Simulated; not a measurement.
# The InAs/GaSb superlattice along [001]: levels across the interface, part 2 of 3

Wanted: how the levels line up in the InAs/GaSb superlattice along [001]. Spin–orbit coupling is left out of the bands unless a step names it.

DFT, LDA, plane-wave PAW, default files, scalar-relativistic.

So far: The starting structure; Layer-resolved bands, DOS and potential.

### 2. Layer-resolved bands, DOS and potential (continued)

The intensity has structure finer than the step of the table below, so its rows give means over 2 eV, whole bins alone (the curve runs from -29.9 to 1.41 eV). Peaks (eV: height): As K-beta valence -2.2: 100.0; As K-beta valence, E along x -2.2: 101; As K-beta valence, E along y -2.3: 98.8; As K-beta valence, E along z -2.2: 101; As L3-N1 -10.8: 99.9.

Shapes are the site's partial DOS without matrix elements, which overweights lines from ligand s bands. The intensity by emission energy less the core level's binding energy, zero at the top of the filled bands on the mesh; means over each step; 7 of 10 lines; values in % of the unpolarised maximum:

```
emission energy less the core level's binding energy (eV)  As K-beta valence  As K-beta valence, E along x  As K-beta valence, E along y  As K-beta valence, E along z  As L3-N1  Ga K-beta valence  Ga K-beta valence, E along x
                                                      -28              0.398                         0.400                         0.397                         0.397     0.314              0.857                         0.883
                                                      -26              0.476                         0.478                         0.476                         0.475     0.405              0.668                         0.679
                                                      -24              0.583                         0.585                         0.582                         0.581     0.545              0.686                         0.691
                                                      -22              0.735                         0.737                         0.734                         0.732     0.777              0.833                         0.835
                                                      -20              0.971                         0.975                         0.972                         0.966      1.21               1.10                          1.10
                                                      -18               1.42                          1.42                          1.42                          1.41      2.27               1.59                          1.57
                                                      -16               2.56                          2.58                          2.56                          2.54      7.01               2.67                          2.58
                                                      -14               3.75                          3.80                          3.73                          3.71      14.6               5.00                          4.73
                                                      -12               4.57                          4.55                          4.65                          4.52      53.9               14.0                          12.9
                                                      -10               7.11                          7.00                          7.32                          7.01      69.0               30.2                          31.0
                                                       -8               15.6                          15.3                          16.3                          15.2      13.2               21.4                          22.9
                                                       -6               40.6                          41.0                          40.9                          39.8      10.6               27.3                          28.1
                                                       -4               65.9                          66.2                          65.9                          65.7      9.36               60.8                          60.8
                                                       -2               93.1                          93.7                          91.6                          94.1      5.28               91.4                          92.5
                                                        0               42.4                          42.8                          40.5                          43.8      1.67               36.4                          37.8
```

Window up to 3.8 eV. Shell moments, by row:

```
element  shell  occupied states an atom  centre of occupied part (eV)  rms width of occupied part (eV)  centre up to the window's top (eV)  rms width up to the window's top (eV)
     In     5s                    1.101                        -6.316                            2.647                              -3.189                                  4.656
     In     5p                    1.702                        -4.591                            3.714                              -1.505                                  4.587
     In     4d                     9.98                        -14.48                           0.9015                              -14.47                                  1.028
     As     4s                     1.53                        -10.32                            2.468                              -8.248                                  5.153
     As     4p                    3.662                        -3.203                             2.25                              -2.103                                  3.042
     Ga     4s                    1.218                        -6.975                            2.772                               -4.21                                  4.767
     Ga     4p                    2.066                        -4.343                             3.63                              -1.551                                  4.494
     Ga     3d                    9.989                        -15.05                           0.6349                              -15.04                                 0.7516
     Sb     5s                    1.418                        -9.046                            2.385                              -6.804                                   5.01
     Sb     5p                    3.261                        -3.171                            2.328                              -1.816                                  3.164
     Sb     4d                    9.991                        -28.59                           0.6283                              -28.58                                 0.9093
```

Shapes are the site's partial DOS without matrix elements, which overweights lines from ligand s bands. Emission peaks, by row:

```
                        line  energy (eV)  height (%)
           As K-beta valence       -2.212         100
As K-beta valence, E along x       -2.212       100.6
As K-beta valence, E along y       -2.262       98.86
As K-beta valence, E along z       -2.162       100.6
                    As L3-N1       -10.76         100
           Ga K-beta valence       -9.762       33.04
           Ga K-beta valence       -2.362         100
Ga K-beta valence, E along x       -9.662       34.78
Ga K-beta valence, E along x       -2.312       100.7
Ga K-beta valence, E along y       -9.962        31.8
Ga K-beta valence, E along y       -2.412        99.8
Ga K-beta valence, E along z       -9.712       32.97
Ga K-beta valence, E along z       -2.362       99.56
                    Ga L3-N1       -10.21       38.26
                    Ga L3-N1       -6.312         100
```

Table of broadened DOS, unweighted empty DOS by E, zero at the top of the filled bands on the mesh; read off at these points:

```
E (eV)  broadened DOS, unweighted empty DOS (states/eV/cell)
 -0.94                                                     0
 -0.84                                                     0
 -0.74                                                2.3e-5
 -0.64                                                1.3e-4
 -0.44                                               0.00226
 -0.34                                               0.00688
 -0.24                                                0.0174
 -0.14                                                0.0369
 -0.04                                                0.0679
  0.06                                                 0.113
  0.16                                                 0.179
  0.26                                                 0.277
  0.46                                                 0.629
  0.56                                                 0.898
  0.66                                                  1.24
  0.76                                                  1.66
  0.86                                                  2.22
  0.96                                                  2.95
  1.06                                                  3.88
  1.26                                                  6.07
  1.36                                                  7.15
  1.46                                                  8.19
  1.56                                                  9.22
  1.66                                                  10.3
  1.76                                                  11.2
  1.86                                                  12.0
  1.96                                                  12.5
  2.06                                                  12.4
  2.16                                                  11.9
  2.26                                                  11.0
  2.36                                                  10.1
  2.46                                                  9.30
  2.56                                                  8.71
  2.66                                                  8.22
  2.76                                                  7.73
  2.96                                                  7.02
  3.06                                                  7.15
  3.16                                                  7.70
  3.26                                                  8.59
```

Recipe: projected DOS times atomic cross section and asymmetry factor (unpolarised light, 45° from the beam), occupied states only, Fermi edge at 77 K, a Lorentzian width of 0.05 eV growing by 0.05 eV per eV of binding energy, and a resolution of 0.2 eV. Curves are cut 10 eV under the photon energy, above any shell that the free atom's threshold puts out of reach, or at the lower edge of the window: 11.2 eV at 21.2 eV, 29.9 eV at 60 eV, 29.9 eV at 900 eV, 29.9 eV at 1486.7 eV and 29.9 eV at 5414.7 eV. Matrix elements of the solid and inelastic losses aren't modelled, nor non-dipole terms, which matter above 3 keV.

How the area divides among the shells (%):

```
shell  21.2 eV  60 eV  900 eV  1486.7 eV  5414.7 eV
In 5s      0.1    0.0     0.4        0.6        2.2
In 5p      6.5    0.0     0.3        0.4        1.2
In 4d      0.0   36.4    32.9       34.5       30.9
As 4s      0.1    0.1     0.9        1.4        4.8
As 4p     50.5    0.2     1.6        2.1        3.4
Ga 4s      0.1    0.1     0.5        0.7        2.3
Ga 4p      7.8    0.0     0.4        0.5        0.7
Ga 3d      0.0   10.3    24.5       17.2        6.5
Sb 5s      0.3    0.1     0.7        1.0        4.2
Sb 5p     34.5    0.2     1.1        1.7        5.0
Sb 4d      0.0   52.6    36.8       39.9       38.7
```

Regions along c: InAs middle from 3.0 to 7.4 Å, GaSb middle from 15.0 to 19.5 Å.

The largest force component on a free atom is 0.006 eV/Å, so the atoms are at rest for these settings too.

### 3. An end member: InAs

System of this step: InAs. Symmetry: I-4m2, No. 119, tetragonal system. Conventional cell: a = 4.268 Å, b = 4.268 Å, c = 6.009 Å, α = 90.00°, β = 90.00°, γ = 90.00°. In has 4 As at 2.61 Å nearest. Nearest to As lie 4 In at 2.61 Å. Farther neighbours are not listed.

The pure end member fixes one end of the scale.

input.yaml

```yaml
crystal:
  lattice:
    - [4.2680965312, 0.0, 0.0]
    - [0.0, 4.2680965312, 0.0]
    - [0.0, 0.0, 6.0093009956]
  atoms:
    - { symbol: In, position: [0.0, 0.0, 0.0] }
    - { symbol: As, position: [0.5, 0.0, 0.25] }
    - { symbol: In, position: [0.5, 0.5, 0.5] }
    - { symbol: As, position: [0.0, 0.5, 0.75] }
kpoints:
  mp_grid: { grid: [8, 8, 6] }
scf:
  occupations: { method: fermi_dirac, width: 0.02 }
  n_extra_bands: 8
hamiltonian:
  xc: lda
  pseudopotentials: { kind: paw }
output:
  forces: true
  stress: true
  write_potential: true
  volumetric_format: []
  dos:
    projected: true
    de: 0.05
    e_range: [-30, 12]
    nscf_kmesh: { grid: [10, 10, 8] }
```

The run is started by

```bash
> dft run input.yaml --threads 2 --pin off --max-ram 8192MiB --backend cpu --events-out ev --progress --plain --runs-dir out
```

Wall time 20 s (2 threads of Intel Xeon at 2.80GHz (Skylake/Cascade Lake), shared host); peak memory 0.51 GiB; 39 s of CPU time.

Numbers from this step:

* free energy: -20462.4893 eV
* energy at zero smearing: -20462.4892 eV
* Fermi energy: 7.683 eV
* symmetry operations: 16
* pressure: -0.02580 GPa
* zero of energy: Fermi level
* share of occupied states in no projected shell: 0.0018 of the occupied states in the window
* DOS at the Fermi level: 0.0124 states/eV/cell

The DOS has structure finer than the step of the table below, so its rows give means over 1 eV, whole bins alone (the curve runs from -16.1 to 5.03 eV). Peaks (eV: height): total -14.3: 110; As 4p -5.8: 3.44, -2.1: 2.44, 2.3: 1.20, 4.2: 1.09; In 5p -10.1: 0.908, -3.2: 1.13, 2.3: 1.59, 4.2: 2.32; As 4s -14.6: 1.14, -10.1: 2.77, 2.3: 0.521; In 5s -5.8: 3.49, 2.3: 1.03.

DOS against E, zero at the Fermi level; means over each step; values in states/eV/cell:

```
E (eV)  total    As 4p   In 5p   As 4s    In 5s    In 4d
   -15   2.43  0.00400  0.0212   0.134  0.00369     2.27
   -14   17.6   0.0992  0.0142  0.0727  0.00431     17.4
   -13      0        0       0       0        0        0
   -12  0.236  0.00448  0.0247   0.138   0.0634  0.00458
   -11   1.58   0.0393   0.291   0.939    0.233   0.0778
   -10   2.18   0.0243   0.462    1.43    0.114    0.145
    -9      0        0       0       0        0        0
    -8      0        0       0       0        0        0
    -7      0        0       0       0        0        0
    -6   1.94    0.883   0.114  0.0539    0.875  0.00630
    -5   1.28    0.579  0.0951   0.112    0.482   0.0101
    -4  0.485    0.222  0.0348  0.0695    0.152  0.00570
    -3   2.40     1.40   0.783  0.0593    0.125   0.0158
    -2   3.37     2.23   0.965  0.0418   0.0944   0.0258
    -1   2.29     1.71   0.503  0.0124   0.0286   0.0253
     0  0.228    0.190  0.0311  6.5e-4  0.00140  0.00346
     1  0.318   0.0783  0.0797  0.0554   0.0969   9.1e-4
     2   2.70    0.645   0.941   0.343    0.588  0.00750
     3   1.92    0.558   0.619   0.152    0.399  0.00460
     4   2.98    0.746    1.47  0.0908    0.275  0.00668
```

Maxima picked by a test of local sharpness, so broad peaks and shoulders can be missing; peaks within 0.45 eV of a curve's cut are left out. Valence peaks, by row:

```
photon energy (eV)  binding energy (eV)  height (% of the maximum within 13 eV)  main shell  its share (%)
              21.2                10.35                                   5.998       In 5p          72.67
              21.2                 5.65                                   46.95       As 4p          95.66
              21.2                    2                                     100       As 4p          88.88
              40.8                14.35                                   561.1       In 4d          99.84
              40.8                 5.65                                   11.31       As 4p          40.44
              40.8                    2                                    14.4       As 4p          62.88
                60                14.35                                   562.3       In 4d          99.93
                60                  5.7                                   5.749       In 4d          63.17
              1487                14.35                                   553.2       In 4d          99.36
              1487                 10.4                                   49.48       As 4s          50.62
              1487                 5.65                                   30.41       In 5s          39.79
              1487                    2                                   33.02       As 4p          69.67
              5950                14.35                                   313.5       In 4d          96.92
              5950                10.35                                     100       As 4s          77.66
              5950                 5.65                                   68.62       In 5s          65.54
              5950                 2.05                                   45.45       As 4p          55.56
```

[end of part 2 of 3]

[Logs are printed without paths, hosts, clocks, repeated set-up lines and the standing remarks that a program may print on its own settings, such as how far it seeks lower states.]

[Hosts, paths, dates, database ids (printed as entryN), source tags and the programs' standing remarks are cut or masked in the printed files.]

[Maps of the electrostatic potential energy from the program leave out the sawtooth potential of an applied field or a dipole correction, so their vacuum need not be flat; work functions include it.]
